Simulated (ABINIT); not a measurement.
## CuI (Marshite): a self-consistent loop beyond G0W0, cycle by cycle

Aim: iterate the self-energy on CuI (Marshite) and follow the gap from cycle to cycle.

Main program and level: ABINIT 10.8.3; PBE and many-body steps on it, plane waves.

The database entry behind the starting cell differs from later determinations by our own check (about 0.15 % long (mineral sample)), so it need not match the best structure at ambient conditions.

In doubt: a PseudoDojo file used here is known to give poor structures and forces, which bears on pressures, cells, forces and phonons.

**1. Set-up**

Symmetry: F-43m, No. 216, cubic system. The conventional cell has a = 6.063 Å, b = 6.063 Å, c = 6.063 Å, α = 90.00°, β = 90.00°, γ = 90.00°. Nearest to Cu lie 4 I at 2.63 Å. Nearest to I lie 4 Cu at 2.63 Å. Farther neighbours and most contacts between anions are not listed.

The cell and positions come from the Crystallography Open Database and are kept as given unless a step says otherwise. Spin-orbit coupling is left out unless a step names it.

**2. Empty states on the mesh, 4×4×4 mesh, 316 bands**

This step: ABINIT 10.8.3; DFT, PBE, plane waves, norm-conserving pseudopotentials.

The sums over transitions need many empty states on a uniform mesh; this step solves for them.

File run.abi:

```
acell 3*1.0 Angstrom
rprim 
  0.000000000000 3.031500000000 3.031500000000
  3.031500000000 -0.000000000000 3.031500000000
  3.031500000000 3.031500000000 0.000000000000
ntypat 2
znucl 29 53
natom 2
typat 1 2
xred 
  0.250000000000 0.250000000000 0.250000000000
  0.000000000000 0.000000000000 0.000000000000
pp_dirpath "pseudos"
pseudos "Cu.upf, I.upf"
ecut 42
ngkpt 4 4 4
nshiftk 1
shiftk 0 0 0
kptopt 1
chksymbreak 0
irdden 1
istwfk *1
nband 316
prtvol 0
optdriver 6
gwr_task "HDIAGO"
paral_kgb 0
occopt 1
indata_prefix "in"
outdata_prefix "out"
tmpdata_prefix "tmp"
```

Command:

```
OMP_NUM_THREADS=1 mpirun -n 8 abinit run.abi > log
```

The program printed:

```text
.Version 10.8.3 of ABINIT. v10.8.2 released Aug 2026.

 Symmetries : space group F-4 3 m (#216); Bravais cF (face-center cubic)
[... echo of the input left out ...]
== DATASET  1 ==================================================================
-   mpi_nproc: 8, omp_nthreads: 1 (-1 if OMP is not activated)

--- !DatasetInfo
iteration_state: {dtset: 1, }
dimensions: {natom: 2, nkpt: 8, mband: 316, nsppol: 1, nspinor: 1, nspden: 1, mpw: 4916, }
cutoff_energies: {ecut:  42.0, pawecutdg:  -1.0, }
[...]
Direct band gap semiconductor
 Fundamental gap:     1.093 (eV)
   VBM:     3.896 (eV) at k: [ 0.0000E+00,  0.0000E+00,  0.0000E+00]
   CBM:     4.989 (eV) at k: [ 0.0000E+00,  0.0000E+00,  0.0000E+00]
 Direct gap:         1.093 (eV) at k: [ 0.0000E+00,  0.0000E+00,  0.0000E+00]

== END DATASET(S) ==============================================================
================================================================================

 -outvars: echo values of variables after computation  --------
           etotal      0.0000000000E+00
            nband         316
             nkpt           8
          spgroup         216
 [... the other variables as echoed above ...]

 Calculation completed.
```

Wall time 84 s (8 MPI ranks of Arm Neoverse V1, shared host); peak memory 11 GiB; 11 min of CPU time.

This step gave:

```
gap                                                           : 1.093 eV
k of the valence top                                          : 0, 0, 0
k of the conduction bottom                                    : 0, 0, 0
least direct gap                                              : 1.093 eV
k points computed                                             : 8
lowest point of the top converged band, above the valence top : 164.5352 eV
```

On this mesh the gap is 1.093 eV.

The density comes from a self-consistent run that is not shown.

**3. Screening, 4×4×4 mesh, 308 bands, screening to 228.6 eV**

The RPA dielectric matrix is built and inverted for each q.

This step: RPA screening on PBE, plane waves, norm-conserving pseudopotentials.

Edit run.abi of step 2 so:

```diff
@@ -20,10 +20,11 @@
 chksymbreak 0
-irdden 1
 istwfk *1
-nband 316
-prtvol 0
-optdriver 6
-gwr_task "HDIAGO"
-paral_kgb 0
 occopt 1
+irdwfk 1
+optdriver 3
+nband 308
+ecuteps 8.4
+inclvkb 2
+awtr 1
+symchi 1
 indata_prefix "in"
```

The program printed:

```text
.Version 10.8.3 of ABINIT. v10.8.2 released Aug 2026.

 Symmetries : space group F-4 3 m (#216); Bravais cF (face-center cubic)
[... echo of the input left out ...]
== DATASET  1 ==================================================================
-   mpi_nproc: 8, omp_nthreads: 1 (-1 if OMP is not activated)

--- !DatasetInfo
iteration_state: {dtset: 1, }
dimensions: {natom: 2, nkpt: 8, mband: 308, nsppol: 1, nspinor: 1, nspden: 1, mpw: 4916, }
cutoff_energies: {ecut:  42.0, pawecutdg:  -1.0, }
electrons: {nelect:   2.60000000E+01, charge:   0.00000000E+00, occopt:   1.00000000E+00, tsmear:   1.00000000E-02, }

 SCREENING: Calculation of the susceptibility and dielectric matrices

 Based on a program developped by R.W. Godby, V. Olevano, G. Onida, and L. Reining.
 Incorporated in ABINIT by V. Olevano, G.-M. Rignanese, and M. Torrent.
.Using double precision arithmetic ; gwpc =  8

[... cell and pseudopotentials left out ...]
--------------------------------------------------------------------------------

 ==== K-mesh for the wavefunctions ====
 Number of points in the irreducible wedge :     8
[... list of points left out ...]
 Together with 24 symmetry operations and time-reversal symmetry
 yields    64 points in the full Brillouin Zone.

 ==== Q-mesh for the screening function ====
 Number of points in the irreducible wedge :     8
[... list of points left out ...]
 Together with 24 symmetry operations and time-reversal symmetry
 yields    64 points in the full Brillouin Zone.

 setmesh: FFT mesh size selected  =    36x   36x   36
          total number of points  =        46656

 vcoul_init : cutoff-mode = AUXILIARY_FUNCTION
 q-points for optical limit:   1
     1)      0.000010    0.000020    0.000030

- screening: taking advantage of time-reversal symmetry
- Maximum band index for partially occupied states nbvw = 13
- Remaining bands to be divided among processors   nbcw = 295
- Number of bands treated by each node ~36

 Number of electrons calculated from density =   26.0000; Expected =   26.0000
 average of density, n =  0.069147
 r_s =    1.5114
 omega_plasma =   25.3655 [eV]

 calculating chi0 at frequencies [eV] :
  1    0.000000E+00    0.000000E+00
  2    0.000000E+00    2.536545E+01

--------------------------------------------------------------------------------
  q-point number  1        q = ( 0.000000, 0.000000, 0.000000) [r.l.u.]
--------------------------------------------------------------------------------
[... chi0 elements left out ...]
 For q-point:  0.000010 0.000020 0.000030
  dielectric constant =  10.2232
  dielectric constant without local fields =  10.9034

  Average fulfillment of the sum rule on Im[epsilon] for q-point    1 :     75.47  [%]
[... wings left out ...]
  q-point number  2        q = ( 0.250000, 0.000000, 0.000000) [r.l.u.]
--------------------------------------------------------------------------------
[... chi0 elements left out ...]
  Average fulfillment of the sum rule on Im[epsilon] for q-point    2 :     82.73  [%]

 [... 6 further q-points ...]
```

Wall time 1.9 min (8 MPI ranks); peak memory 3.4 GiB.

Numbers from this step:

```yaml
eps_infinity_with_local_fields_on_this_mesh_along_the_program_s_q_direction: 10.22
the_same_without_local_fields: 10.90
plasma_frequency: 25.37 eV
plane_waves_in_the_screening_matrix: 411
```

Local fields lower ε∞ by 6 %.

**4. G0W0**

The self-energy is evaluated for the states that the input lists, and the levels follow from it, in one-shot runs by the linearised quasiparticle equation.

This step: G0W0 on PBE, plane waves, norm-conserving pseudopotentials.

Edit run.abi of step 3 so:

```diff
@@ -23,8 +23,15 @@
 irdwfk 1
-optdriver 3
+optdriver 4
 nband 308
+gwcalctyp 0
+ecutsigx 42
+symsigma 1
+nkptgw 1
+kptgw 
+  0.0000000000 0.0000000000 0.0000000000
+bdgw 
+  11 17
 ecuteps 8.4
-inclvkb 2
-awtr 1
-symchi 1
+irdscr 1
+ppmodel 1
 indata_prefix "in"
```

The program printed:

```text
.Version 10.8.3 of ABINIT. v10.8.2 released Aug 2026.

 Symmetries : space group F-4 3 m (#216); Bravais cF (face-center cubic)
[... echo of the input left out ...]
== DATASET  1 ==================================================================
-   mpi_nproc: 8, omp_nthreads: 1 (-1 if OMP is not activated)

--- !DatasetInfo
iteration_state: {dtset: 1, }
dimensions: {natom: 2, nkpt: 8, mband: 308, nsppol: 1, nspinor: 1, nspden: 1, mpw: 4916, }
cutoff_energies: {ecut:  42.0, pawecutdg:  -1.0, }
electrons: {nelect:   2.60000000E+01, charge:   0.00000000E+00, occopt:   1.00000000E+00, tsmear:   1.00000000E-02, }

 SIGMA: Calculation of the GW corrections

 Based on a program developped by R.W. Godby, V. Olevano, G. Onida, and L. Reining.
 Incorporated in ABINIT by V. Olevano, G.-M. Rignanese, and M. Torrent.
.Using double precision arithmetic ; gwpc =  8

[... cell and pseudopotentials left out ...]
--------------------------------------------------------------------------------

 ==== K-mesh for the wavefunctions ====
 Number of points in the irreducible wedge :     8
[... list of points left out ...]
 Together with 24 symmetry operations and time-reversal symmetry
 yields    64 points in the full Brillouin Zone.

 ==== Q-mesh for screening function ====
 Number of points in the irreducible wedge :     8
[... list of points left out ...]
 Together with 24 symmetry operations and time-reversal symmetry
 yields    64 points in the full Brillouin Zone.

 vcoul_init : cutoff-mode = AUXILIARY_FUNCTION
 q-points for optical limit:   1
     1)      0.000010    0.000020    0.000030
 setmesh: FFT mesh size selected  =    48x   48x   48
          total number of points  =       110592

 Number of electrons calculated from density =   26.0000; Expected =   26.0000
 average of density, n =  0.069147
 r_s =    1.5114
 omega_plasma =   25.3655 [eV]

 === KS Band Gaps ===
  >>>> For spin  1
   Minimum direct gap =   1.0930 [eV], located at k-point      :   0.0000  0.0000  0.0000
   Fundamental gap    =   1.0930 [eV], Top of valence bands at :   0.0000  0.0000  0.0000
                                       Bottom of conduction at :   0.0000  0.0000  0.0000
 SIGMA fundamental parameters:
 PLASMON POLE MODEL  1
 number of plane-waves for SigmaX                 4909
 number of plane-waves for SigmaC and W            411
 number of plane-waves for wavefunctions          4909
 number of bands                                   308
 number of independent spin polarizations            1
 number of spinorial components                      1
 number of k-points in IBZ                           8
 number of q-points in IBZ                           8
 number of symmetry operations                      24
 number of k-points in BZ                           64
 number of q-points in BZ                           64
 number of frequencies for dSigma/dE                 9
 frequency step for dSigma/dE [eV]                0.25
 number of omega for Sigma on real axis              0
 max omega for Sigma on real axis  [eV]           0.00
 zcut for avoiding poles [eV]                     0.10

 EPSILON^-1 parameters (SCR file):
 dimension of the eps^-1 matrix on file            411
 dimension of the eps^-1 matrix used               411
 number of plane-waves for wavefunctions          4909
 number of bands                                   308
 number of q-points in IBZ                           8
 number of frequencies                               2
 number of real frequencies                          1
 number of imag frequencies                          1

 matrix elements of self-energy operator (all in [eV])

 Perturbative Calculation

--- !SelfEnergy_ee
iteration_state: {dtset: 1, }
kpoint     : [   0.000,    0.000,    0.000, ]
spin       : 1
KS_gap     :    1.093
QP_gap     :    1.575
Delta_QP_KS:    0.482
data: !SigmaeeData |
     Band     E0 <VxcDFT>   SigX SigC(E0)      Z dSigC/dE  Sig(E)    E-E0       E
       11   3.896 -24.676 -30.022   4.829   0.745  -0.343 -25.062  -0.385   3.511
       12   3.896 -24.676 -30.022   4.829   0.745  -0.343 -25.062  -0.385   3.511
       13   3.896 -24.676 -30.022   4.829   0.745  -0.343 -25.062  -0.385   3.511
       14   4.989  -9.943  -5.712  -4.113   0.810  -0.235  -9.847   0.096   5.085
       15   8.755  -9.970  -5.573  -4.257   0.804  -0.244  -9.858   0.112   8.867
       16   8.755  -9.970  -5.573  -4.257   0.804  -0.244  -9.858   0.112   8.867
       17   8.755  -9.970  -5.573  -4.257   0.804  -0.244  -9.858   0.112   8.867

== END DATASET(S) ==============================================================
================================================================================

 -outvars: echo values of variables after computation  --------
           etotal      0.0000000000E+00
            nband         308
             nkpt           8
          spgroup         216
 [... the other variables as echoed above ...]

 Calculation completed.
```

Wall time 21 s (8 MPI ranks); peak memory 3.4 GiB.

This step gave:

- G0W0 gap on the points computed: 1.574 eV
- starting gap on the mesh: 1.093 eV
- k of the valence top: 0, 0, 0
- k of the conduction bottom: 0, 0, 0
- Z at the valence top: 0.745
- Z at the conduction bottom: 0.81
- least direct G0W0 gap on the computed points: 1.574 eV

The gap on the mesh goes from 1.09 eV to 1.57 eV, a correction of +0.48 eV.

**5. evGW0, cycle 1**

This step: evGW0 on PBE, plane waves, norm-conserving pseudopotentials.

Edit run.abi of step 4 so:

```diff
@@ -25,10 +25,24 @@
 nband 308
-gwcalctyp 0
+gwcalctyp 10
 ecutsigx 42
 symsigma 1
-nkptgw 1
+nkptgw 8
 kptgw 
   0.0000000000 0.0000000000 0.0000000000
+  0.2500000000 0.0000000000 0.0000000000
+  0.5000000000 0.0000000000 0.0000000000
+  0.2500000000 0.2500000000 0.0000000000
+  0.5000000000 0.2500000000 0.0000000000
+  -0.2500000000 0.2500000000 0.0000000000
+  0.5000000000 0.5000000000 0.0000000000
+  -0.2500000000 0.5000000000 0.2500000000
 bdgw 
-  11 17
+  6 23
+  6 23
+  6 23
+  6 23
+  6 23
+  6 23
+  6 23
+  6 23
 ecuteps 8.4
```

The program printed:

```text
.Version 10.8.3 of ABINIT. v10.8.2 released Aug 2026.

 Symmetries : space group F-4 3 m (#216); Bravais cF (face-center cubic)
[... echo of the input left out ...]
== DATASET  1 ==================================================================
-   mpi_nproc: 8, omp_nthreads: 1 (-1 if OMP is not activated)

--- !DatasetInfo
iteration_state: {dtset: 1, }
dimensions: {natom: 2, nkpt: 8, mband: 308, nsppol: 1, nspinor: 1, nspden: 1, mpw: 4916, }
cutoff_energies: {ecut:  42.0, pawecutdg:  -1.0, }
electrons: {nelect:   2.60000000E+01, charge:   0.00000000E+00, occopt:   1.00000000E+00, tsmear:   1.00000000E-02, }

 SIGMA: Calculation of the GW corrections

 Based on a program developped by R.W. Godby, V. Olevano, G. Onida, and L. Reining.
 Incorporated in ABINIT by V. Olevano, G.-M. Rignanese, and M. Torrent.
.Using double precision arithmetic ; gwpc =  8

[... cell and pseudopotentials left out ...]
--------------------------------------------------------------------------------

 ==== K-mesh for the wavefunctions ====
 Number of points in the irreducible wedge :     8
[... list of points left out ...]
 Together with 24 symmetry operations and time-reversal symmetry
 yields    64 points in the full Brillouin Zone.

 ==== Q-mesh for screening function ====
 Number of points in the irreducible wedge :     8
[... list of points left out ...]
 Together with 24 symmetry operations and time-reversal symmetry
 yields    64 points in the full Brillouin Zone.

 vcoul_init : cutoff-mode = AUXILIARY_FUNCTION
 q-points for optical limit:   1
     1)      0.000010    0.000020    0.000030
 setmesh: FFT mesh size selected  =    48x   48x   48
          total number of points  =       110592

 Number of electrons calculated from density =   26.0000; Expected =   26.0000
[...]
spin       : 1
KS_gap     :    4.174
QP_gap     :    4.629
Delta_QP_KS:    0.454
data: !SigmaeeData |
     Band     E_DFT   <VxcDFT>   E(N-1)  <Hhartree>   SigX  SigC[E(N-1)]    Z     dSigC/dE  Sig[E(N)]  DeltaE  E(N)_pert E(N)_diago
[...]
--- !SelfEnergy_ee
iteration_state: {dtset: 1, }
kpoint     : [  -0.250,    0.500,    0.250, ]
spin       : 1
KS_gap     :    5.703
QP_gap     :    6.402
Delta_QP_KS:    0.699
data: !SigmaeeData |
     Band     E_DFT   <VxcDFT>   E(N-1)  <Hhartree>   SigX  SigC[E(N-1)]    Z     dSigC/dE  Sig[E(N)]  DeltaE  E(N)_pert E(N)_diago
[...]
22    18.936    -8.009    18.936    26.945    -2.540    -5.627     0.748    -0.337    -8.127    -0.118    18.817    18.778
       23    20.323    -8.393    20.323    28.716    -2.484    -6.180     0.739    -0.353    -8.593    -0.199    20.124    20.053

 New Fermi energy :        1.559379E-01 Ha ,    4.243286E+00 eV

 === QP Band Gaps ===
  >>>> For spin  1
   Minimum direct gap =   1.7296 [eV], located at k-point      :   0.0000  0.0000  0.0000
   Fundamental gap    =   1.7296 [eV], Top of valence bands at :   0.0000  0.0000  0.0000
                                       Bottom of conduction at :   0.0000  0.0000  0.0000

 writing QP data on file : out_QPS

 Convergence of QP corrections
 >>>>> For spin  1 <<<<<
.  kptgw no:  1; Maximum DeltaE = (   0.000   0.000) for band index:  3
.  kptgw no:  2; Maximum DeltaE = (   0.338  -0.000) for band index:  1
.  kptgw no:  3; Maximum DeltaE = (   0.203   0.000) for band index:  1
[...]
.  kptgw no:  7; Maximum DeltaE = (   0.132   0.000) for band index:  1
.  kptgw no:  8; Maximum DeltaE = (   0.245  -0.000) for band index:  1

== END DATASET(S) ==============================================================
================================================================================

 -outvars: echo values of variables after computation  --------
           etotal      0.0000000000E+00
            nband         308
             nkpt           8
          spgroup         216
 [... the other variables as echoed above ...]

 Calculation completed.
```

The job ended after 15 min (8 MPI ranks; peak memory 4.4 GiB; 2 h of CPU time).

This step gave:

| Item | Value |
| --- | --- |
| quasiparticle gap on the mesh | 1.729 eV |
| gap of the density functional on the mesh | 1.093 eV |
| k of the valence top | 0, 0, 0 |
| k of the conduction bottom | 0, 0, 0 |
| Z at the valence top | 0.745 |
| Z at the conduction bottom | 0.81 |
| least direct quasiparticle gap on the computed points | 1.729 eV |

Against G0W0 in ABINIT (4×4×4 mesh, 308 bands, screening to 228.6 eV, Godby-Needs plasmon pole), the gap moves by +0.155 eV. This first cycle still uses the starting levels; it takes the full correction, at all points of the mesh, and its linearised value is 1.574 eV.

**6. evGW0, cycle 2**

The corrected levels of the last cycle go back in.

Edit run.abi of step 5 so:

```diff
@@ -50,2 +50,3 @@
 ppmodel 1
+irdqps 1
 indata_prefix "in"
```

The program printed:

```text
.Version 10.8.3 of ABINIT. v10.8.2 released Aug 2026.

 Symmetries : space group F-4 3 m (#216); Bravais cF (face-center cubic)
[... echo of the input left out ...]
== DATASET  1 ==================================================================
-   mpi_nproc: 8, omp_nthreads: 1 (-1 if OMP is not activated)

--- !DatasetInfo
iteration_state: {dtset: 1, }
dimensions: {natom: 2, nkpt: 8, mband: 308, nsppol: 1, nspinor: 1, nspden: 1, mpw: 4916, }
cutoff_energies: {ecut:  42.0, pawecutdg:  -1.0, }
[...]
.  kptgw no:  3; Maximum DeltaE = (  -0.034   0.001) for band index:  1
[...]
.  kptgw no:  7; Maximum DeltaE = (  -0.019   0.000) for band index:  1
.  kptgw no:  8; Maximum DeltaE = (  -0.059  -0.001) for band index: 18

== END DATASET(S) ==============================================================
================================================================================

 -outvars: echo values of variables after computation  --------
           etotal      0.0000000000E+00
            nband         308
             nkpt           8
          spgroup         216
 [... the other variables as echoed above ...]

 Calculation completed.
```

The job ended after 15 min (8 MPI ranks; peak memory 4.4 GiB).

This step gave:

| Property | Result |
| --- | --- |
| quasiparticle gap on the mesh | 1.695 eV |
| gap of the density functional on the mesh | 1.093 eV |
| k of the valence top | 0, 0, 0 |
| k of the conduction bottom | 0, 0, 0 |
| least direct quasiparticle gap on the computed points | 1.695 eV |

Against the cycle before, the gap moves by −0.034 eV.

(Continued in part 2 of 2.)

[Paths, hosts, dates, memory and timing lines, banners, echoed tables and standing remarks are left out of the program output.]

[Logs are printed without paths, hosts, clocks, repeated set-up lines and the standing remarks that a program may print on its own settings, such as how far it seeks lower states.]

[Runs of the session that timed out or met a known fault of the program may be left out.]

[Hosts, paths, dates, database ids (printed as entryN), source tags and the programs' standing remarks are cut or masked in the printed files.]

[G0W0 gaps are taken among the corrected bands and points alone; a level outside them can change the order at an edge.]

[Where the unnamed code stands beside ABINIT at settings called matched, ABINIT's density can come from a denser mesh and the files from another edition; pairs whose starting gaps differed by over 0.03 eV were left out, so agreement reads better than it is.]
